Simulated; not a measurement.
# The substitutional impurity Cl_C in SiC (P6_3mc) at charge 0, part 2 of 2

Wanted: the geometry of Cl_C at charge 0 in SiC (P6_3mc), and the states that it brings. We take a cell of 108 host atoms with 1 C taken out and 1 Cl put in.

Plane-wave PAW DFT, r2SCAN; relaxation and single points of a defect supercell.

So far: Set-up; Geometry, r2SCAN.

## Step 3: Single point on the relaxed structure

Level of this step: plane-wave PAW DFT, r2SCAN; single point of a neutral defect supercell on the structure relaxed with r2SCAN; PAW set soft_1.

Defect states can disperse in a cell of this size, so the energy is taken again at a 2×2×2 shifted mesh, on the relaxed structure. This run also reports how far each state near the gap is spread, and the spin density at the nuclei.

The sampling is now a 2×2×2 shifted mesh.

Input file q0_M1.point/input.yaml:

```yaml
crystal:
  checkpoint: "../q0_M1.relax.run"
  host: checkpoint
basis:
  ecutwfc: 500
  xc_grid: 2
hamiltonian:
  xc: r2scan
  pseudopotentials: { kind: paw, paw: { folder: soft_1 } }
kpoints:
  mp_grid: { grid: [2, 2, 2], shift: [0.5, 0.5, 0.5] }
magnetization:
  spin_polarized: true
  initial_magnetization: 1
  spin_locking: { lock_magnetization: hard }
scf:
  occupations: { method: fermi_dirac, width: 0.01 }
  max_iter: 60
output:
  forces: true
  eigenvalues: true
  charged_corrections:
    epsilon: [7.09, 7.09, 7.35]
    static_epsilon: [10.43, 10.43, 10.95]
    defect_position: [0.555556, 0.444444, 0.541528]
  eigenstates: { localisation: true }
  populations: true
  efg: {}
  band_densities: [{ bands: [v1, v1] }, { bands: [c1, c1] }]
  write_density: true
  write_potential: true
  volumetric_format: npy
  elf: true
checkpoint:
  read: "../q0_M1.relax.run"
  write: "../q0_M1.point.run"
  compress: false
  write_wavefunctions: false
  write_every: 100000
```

Launch:

```
dft run input.yaml --threads 4 --pin off --max-ram 15073MiB --backend cpu --events-out ev --progress --plain --runs-dir out
```

Numbers of over 12 decimals in the logs are rounded to 6 here.

The log of the run:

```text
[...]
crystal.checkpoint: the structure is that of <dir>, a `relax` run, at its step 14: its result, under r2scan at a charge of 0 e; 108 atoms read, 0 with a starting moment; crystal.structure_sha256 for this input is
[...]
Crystal: 108 atoms, lattice volume = 1116.095 Å³
Basis set: ecut = 500 eV, 28399 PW (Γ), exchange–correlation on 144×144×240 points (8 copies of the dense FFT grid, shifted against one another)
Bands: 326, of which v1, the nominal top of the filled ones, is band 218 counted from 1 (217 counted from 0)
Symmetry: 1 space group operations
[...]
k-points: 4 of 8 (time reversal used)
[...]
Stability of the state it starts from, as read at its close in the collinear treatment: not read, because the mixer in use, unlike msr1, does not test its closes by its own steps (another_mixer); its run was given moments
Starting moments: Σ|m| = 1 μB on 108 of 108 sites; this step starts from the density that it was given
[...]
SCF iter  11: F=-48956.999587 eV  HF=-48956.999587 eV  |F-HF|=1.31e-10  |Δ(HF+E_count)|=   2.07e-8  Δρ=5.01e-7 (↑4.80e-7 ↓5.01e-7)  dr2=8.86e-9  dr2_τ=3.99e-11  dr2_m=1.95e-10  M=1.000 μB ∫|m|=1.457 μB  ethr=9.33e-12  ⟨swp⟩=10.1  Hψ=15550  notcnv=0
SCF 1 converged in 11 iterations: F = -48956.999587 eV  dr2 = 8.86e-9
[...]
this state was not tested for a lower state beside it, because the mixer in use, unlike msr1, does not test its closes by its own steps (another_mixer; see scf.mixing.algorithm and scf.lower_state_search)
SCF converged after 11 iterations
Magnetization: 1.0000 μB (218.0000 up, 217.0000 down)
Absolute magnetization: 1.4621 μB (∫|ρ↑−ρ↓|, with the PAW one-centre terms)
[...]
Per-site moments (μB) at R_I (Å): [(0.000785787, 0.772338), (-0.000222983, 0.770551), (0.00122111, 0.767585), [... 105 left out ...]
Free energy (F): -48956.999587 eV
[...]
Internal energy: -48956.999587 eV  (E = F + TS)
E sigma→0 (E₀):  -48956.999587 eV
Fermi energy:    11.936267 (↑ 11.939389, ↓ 11.906593) eV
[...]
--- Forces (eV/Å), atoms counted from 1 ---
  atom   1  Si    -0.00995613     0.01204684     0.03594920
  atom   2  Si    -0.01927534    -0.01056788     0.08584126
  [... 8 atoms left out ...]
  atom  11  C     -0.08871808     0.16598633    -0.13524958
  [... 35 atoms left out ...]
  atom  47  C      0.04265277    -0.00506509    -0.01556551
  [... 3 atoms left out ...]
  atom  51  Si    -0.02088703     0.02830687     0.11240027
  [... 1 atom left out ...]
  atom  53  Si     0.06563824    -0.12360429     0.09876453
  [... 5 atoms left out ...]
  atom  59  Cl     0.05950588    -0.04472282     0.00713482
  [... 11 atoms left out ...]
  atom  71  C     -0.15188187    -0.04536720    -0.08101604
  [... 17 atoms left out ...]
  atom  89  Si     0.14091978    -0.11291618    -0.03057081
  [... 5 atoms left out ...]
  atom  95  C      0.06358383    -0.01726714    -0.04515777
  [... 5 atoms left out ...]
  atom 101  Si     0.12495421     0.01542121     0.09207440
  [... 5 atoms left out ...]
  atom 107  C     -0.19847815    -0.00288417    -0.14682010
  [... 1 atom left out ...]
  max |Σ_I F_I| component: 2.95e-2 eV/Å
--- PAW observables at the nuclei: V_zz in 10²¹ V/m², potentials from the cell's mean, atoms counted from 1 ---
  [... 20 lines on atoms farther from the defect left out ...]
  atom  11  C  V_zz =    +0.545523   η = 0.5243   by run symmetry: allowed
            electrostatic potential = -418.369529 V   contact ρ = 865.694444 e/Å³   contact ρ_s (e/Å³): all electrons -0.038314, valence -0.029742
  [... 70 lines on atoms farther from the defect left out ...]
  atom  47  C  V_zz =    +0.544195   η = 0.0877   by run symmetry: allowed
[...]
atom  51  Si V_zz =    +3.647428   η = 0.0215   by run symmetry: allowed
[...]
atom  53  Si V_zz =   +10.205836   η = 0.0722   by run symmetry: allowed
[...]
atom  59  Cl V_zz =    -7.705643   η = 0.7949   by run symmetry: allowed
[...]
atom  71  C  V_zz =    +0.510119   η = 0.3199   by run symmetry: allowed
[...]
atom  89  Si V_zz =    +3.897783   η = 0.0477   by run symmetry: allowed
[...]
atom  95  C  V_zz =    +0.547834   η = 0.0989   by run symmetry: allowed
[...]
atom 101  Si V_zz =   +10.191538   η = 0.0704   by run symmetry: allowed
[...]
atom 107  C  V_zz =    +0.542783   η = 0.5307   by run symmetry: allowed
[...]
--- Band table (eV; the first three rows and the last of 8) ---
[...]
[... further k-points left out ...]
--- Löwdin populations: 108 sites ---
  site symbol       q [e]    m [muB]
     0     Si      2.9325     0.0028
     1     Si      2.9337    -0.0001
  [... 8 atoms left out ...]
    10      C      4.9728     0.0050
  [... 35 atoms left out ...]
    46      C      4.9788     0.0280
  [... 3 atoms left out ...]
    50     Si      3.1574     0.1726
  [... 1 atom left out ...]
    52     Si      2.9705    -0.0414
  [... 5 atoms left out ...]
    58     Cl      6.9600     0.0202
  [... 11 atoms left out ...]
    70      C      4.9877     0.0251
  [... 17 atoms left out ...]
    88     Si      3.1595     0.3251
  [... 5 atoms left out ...]
    94      C      4.9790     0.0286
  [... 5 atoms left out ...]
   100     Si      2.9703    -0.0409
  [... 5 atoms left out ...]
   106      C      4.9730     0.0050
  [... 1 atom left out ...]
  spilling = 0.010880 (of n_electrons = 435.000000)
--- Band densities, each state counted as filled ---
  window                                       electrons  max residual (eV)  cut levels
  bands: [v1, v1]                    1.000000 + 1.000000             2.0e-4           0
  bands: [c1, c1]                    1.000000 + 1.000000             4.7e-4           0
```

The job ended after 3.5 min (4 threads of Intel Xeon 6975P-C (Granite Rapids), shared host; peak memory 9.2 GiB).

Under r2SCAN at a 2×2×2 shifted mesh the largest force component on this structure is 0.20 eV/Å, so it isn't at rest in these settings.

From eigenstates.tsv, first k-point; energies on the run's zero. The participation number counts the atoms that a state is spread over, of 108; bands count from 0.

```
spin  band  energy (eV)  occupation  participation  largest share on  share
down   211        8.806        1.00           70.6               C94   0.03
down   212        8.942        1.00           74.4              C103   0.03
down   213        9.000        1.00           71.5               C84   0.03
down   214        9.102        1.00           65.4               C43   0.04
down   215        9.209        1.00           68.3               C31   0.03
down   216       11.690        1.00           39.5              Si51   0.10
down   217       12.257        0.00           76.7              Si89   0.06
down   218       12.447        0.00           70.4              Si64   0.03
down   219       12.564        0.00           79.8              Si89   0.05
down   220       12.736        0.00           64.0             Si101   0.07
down   221       12.860        0.00           39.0              Si51   0.10
  up   212        8.934        1.00           74.5              C103   0.03
  up   213        8.992        1.00           71.4               C84   0.03
  up   214        9.094        1.00           65.1               C43   0.04
  up   215        9.202        1.00           68.0               C31   0.03
  up   216       11.169        1.00           22.3              Si89   0.16
  up   217       11.756        1.00           28.0              Si51   0.12
  up   218       12.390        0.00           73.5              Si88   0.03
  up   219       12.417        0.00           75.0              Si40   0.03
  up   220       12.662        0.00           65.2             Si101   0.05
  up   221       12.780        0.00           84.1              Si53   0.04
  up   222       13.044        0.00           58.6              Si53   0.07
```

Under r2SCAN at the first k-point of a 2×2×2 shifted mesh, the highest filled state is spin up, spread over 28 of 108 atoms, and the lowest empty one, 0.50 eV above it, is spin down, spread over 77 of 108 atoms.

Valence electrons by atom (Löwdin), nearest atoms first, with the excess over far atoms of the same element, which can also hold differences between inequivalent host sites (the log counts sites from 0):

```
 atom  distance from the centre (Å)  electrons  excess
 Cl59                          0.03      6.960       -
Si101                          2.23      2.970   0.029
 Si53                          2.24      2.970   0.030
 Si89                          2.47      3.160   0.219
 Si51                          2.51      3.157   0.216
 C107                          3.09      4.973  -0.008
  C95                          3.09      4.979  -0.002
  C47                          3.10      4.979  -0.002
```

The largest moments in the atoms' spheres: Si89 0.06, Si51 0.03, C95 0.02, C47 0.02, Cl59 0.02, C83 0.01 μB.

Contact couplings A = (2/3) μ0 ge μB gN μN ρs / (2S h), for each element's most abundant magnetic isotope:

```
atom  isotope  distance from the centre (Å)  contact spin density (e/Å³)  A (MHz)
Si89     29Si                          2.47                        0.930   -122.4
Si51     29Si                          2.51                        0.481    -63.4
 C83      13C                          5.32                        0.168     28.0
 C23      13C                          3.11                        0.143     23.7
 C71      13C                          3.10                        0.140     23.3
Cl59     35Cl                          0.03                       -0.352    -22.9
Si14     29Si                          4.45                        0.159    -20.9
Si62     29Si                          4.45                        0.157    -20.7
 C95      13C                          3.09                        0.121     20.2
 C47      13C                          3.10                        0.119     19.8
```

Spin density in the ac plane at fractional y = 0.444, through the centre, with atoms of Si and C and Cl within 0.45 Å of it.

Ten even steps from '0' (0.00 e/Å³) to '9' (0.11 e/Å³), each cell a mean:
```
00000000000000000000000000
00000000000000000000000000
00000000000000000000000000
00000000000001110000000000
00000000000135653100000000
00000000000037984100000000
00000000000001220000000000
00000000000001010000000000
00000000000000000000000000
00000000000000000000000000
00001100000011000000000100
10001100000000000001101221
00000000000000000001000000
00000000000000000000000000
00000000000000000000000000
00000000000000000000000000
00000000000000000000000000
00000000000000000000000000
00000000000000000000000000
00000000000000000000000000
00000000000000000000000000
00000000000000000000000000
00000000000000000000000000
00000000000000000000000000
```
Columns run along a (9.2 Å), rows up along c (15.1 Å). Atoms in or near the plane, at fractional coordinates: Si at (0.22, 0.33), Si at (0.22, 0.67), C at (0.22, 0.21), C at (0.22, 0.54), Si at (0.55, 0.33), Si at (0.56, 0.71), C at (0.55, 0.21), Cl at (0.55, 0.54), Si at (0.89, 0.33), Si at (0.89, 0.67), C at (0.89, 0.21), C at (0.89, 0.54).

ELF in the ac plane at fractional y = 0.444, through the centre, with atoms of Si and C and Cl within 0.45 Å of it. It is the smooth field of the valence electrons, not physical close to the nuclei.

Values, 13 rows by 16 columns, each cell a mean:
```
0.42 0.44 0.19 0.04 0.09 0.34 0.46 0.28 0.06 0.05 0.24 0.45 0.37 0.11 0.03 0.16
0.76 0.79 0.39 0.06 0.18 0.66 0.82 0.55 0.11 0.08 0.47 0.81 0.72 0.23 0.05 0.31
0.47 0.49 0.25 0.06 0.13 0.39 0.47 0.42 0.50 0.50 0.41 0.46 0.42 0.16 0.05 0.20
0.61 0.61 0.54 0.23 0.39 0.60 0.58 0.63 0.42 0.41 0.61 0.58 0.60 0.43 0.21 0.51
0.45 0.45 0.48 0.47 0.43 0.48 0.39 0.40 0.39 0.38 0.40 0.38 0.47 0.44 0.48 0.46
0.38 0.31 0.71 0.57 0.69 0.48 0.17 0.65 0.71 0.71 0.67 0.15 0.43 0.71 0.53 0.73
0.48 0.43 0.63 0.48 0.61 0.55 0.29 0.53 0.65 0.67 0.52 0.22 0.51 0.63 0.47 0.63
0.50 0.49 0.31 0.14 0.23 0.42 0.49 0.37 0.19 0.19 0.35 0.47 0.42 0.24 0.14 0.30
0.66 0.66 0.56 0.30 0.40 0.66 0.62 0.63 0.34 0.34 0.63 0.62 0.67 0.43 0.30 0.53
0.24 0.21 0.61 0.75 0.71 0.37 0.15 0.48 0.75 0.75 0.52 0.16 0.32 0.69 0.76 0.64
0.55 0.50 0.77 0.42 0.65 0.69 0.40 0.75 0.56 0.51 0.76 0.42 0.65 0.70 0.39 0.76
0.40 0.42 0.24 0.18 0.19 0.34 0.45 0.30 0.18 0.17 0.27 0.44 0.36 0.20 0.18 0.22
0.81 0.83 0.43 0.07 0.20 0.71 0.86 0.61 0.13 0.10 0.54 0.86 0.75 0.26 0.05 0.35
```
Columns run along a (9.2 Å), rows up along c (15.1 Å). Atoms in or near the plane, at fractional coordinates: Si at (0.22, 0.33), Si at (0.22, 0.67), C at (0.22, 0.21), C at (0.22, 0.54), Si at (0.55, 0.33), Si at (0.56, 0.71), C at (0.55, 0.21), Cl at (0.55, 0.54), Si at (0.89, 0.33), Si at (0.89, 0.67), C at (0.89, 0.21), C at (0.89, 0.54).

Valence density in the ac plane at fractional y = 0.444, through the centre, with atoms of Si and C and Cl within 0.45 Å of it. It is the smooth field of the valence electrons, not physical close to the nuclei.

Ten even steps from '0' (0.0 e/Å³) to '9' (1.6 e/Å³), each cell a mean:
```
11110000011100000111100000
11100000011100000011000000
23310000133210000233200001
34320000134310001244210001
11110000011111111111100000
11100000011112221111000000
22221111222221012222211112
22222001222221012222221012
10111111100001111000111111
00013553100024652000025642
11137996210269687200159994
21136886311258896200247874
11111111110012221000111111
11100000011000000000000000
22221111122211111222211111
22222002222221012222221012
11111111110111111111111111
00013553100014652100024542
11136997311148995211259984
21236886321247885311258874
11111111111111111111111211
11100000011100000011100000
23310000133210000233200001
34420000234310001244210001
```
Columns run along a (9.2 Å), rows up along c (15.1 Å). Atoms in or near the plane, at fractional coordinates: Si at (0.22, 0.33), Si at (0.22, 0.67), C at (0.22, 0.21), C at (0.22, 0.54), Si at (0.55, 0.33), Si at (0.56, 0.71), C at (0.55, 0.21), Cl at (0.55, 0.54), Si at (0.89, 0.33), Si at (0.89, 0.67), C at (0.89, 0.21), C at (0.89, 0.54).

From the caveats of place-levels on the r2SCAN run of this state at a 2×2×2 shifted mesh, each cut to its opening words:

- charge 0 (1 μB): its alignment with the host at atomic sites is doubtful: the mean over the far sites moves by -0.0704 eV from their farther parts to their nearer, more than [...]
- charge 0 (1 μB): its sublattices stand up to 0.0313 Å off the host's, which by the two runs' forces adds about +0.02 eV to its energy against the host's, and moves the band [...]
- charge 0 (1 μB): flagged: stability check not made

## Step 4: Results

```yaml
charge: 0
total_moment: 1.00 μB, locked in the input
energy_gained_in_the_first_finished_relaxation_of_this_state_as_set_up: 9.95 eV, from the randomly displaced start
largest_displacement_from_the_ideal_sites: 0.62 Å
neighbours_of_cl59: Si 2.23, Si 2.23, Si 2.49, Si 2.50, C 3.09, C 3.09, C 3.09, C 3.10, C 3.10, C 3.11, C 3.12, C 3.12, C 3.12, C 3.14 Å
move_of_cl59_off_its_site: 0.03 Å
highest_filled_state_at_the_first_k_point: spin up, spread over 28 of 108 atoms
lowest_empty_state_at_the_first_k_point: 0.50 eV above it, spin down, spread over 77 of 108 atoms
```

What this shows: At charge 0 the cell relaxes by 9.95 eV from its start (a figure that depends in part on that start) in its first finished relaxation; after the last one (r2SCAN) atoms stand up to 0.62 Å from the ideal sites; at the first k-point the highest filled state is spread over 28 of 108 atoms and the lowest empty one lies 0.50 eV above it. place-levels (r2SCAN) holds charge 0 at 1 μB, and puts (+1/0) at 2.24 eV and (0/−1) at 2.53 eV (with band filling) above the valence top, with a gap of 2.37 eV. The energy fell by 9.947 eV from the randomly displaced start; against the sites as typed, Si51 ends farthest off, by 0.62 Å, once the mean shift is taken out. Limits: r2SCAN makes the gap too small and tends to spread out bound carriers; force components of up to 0.20 eV/Å remain in a run at the final settings.

[Logs are printed without paths, hosts, clocks, repeated set-up lines and the standing remarks that a program may print on its own settings, such as how far it seeks lower states.]

[Hosts, paths, dates, database ids (printed as entryN), source tags and the programs' standing remarks are cut or masked in the printed files.]

[A defect's name tells the site on which it was built; relaxed atoms can leave that site.]

[For some hosts the program warned that the k-mesh of the response run may be too coarse for force constants and the static dielectric constant; such warnings are not shown here.]
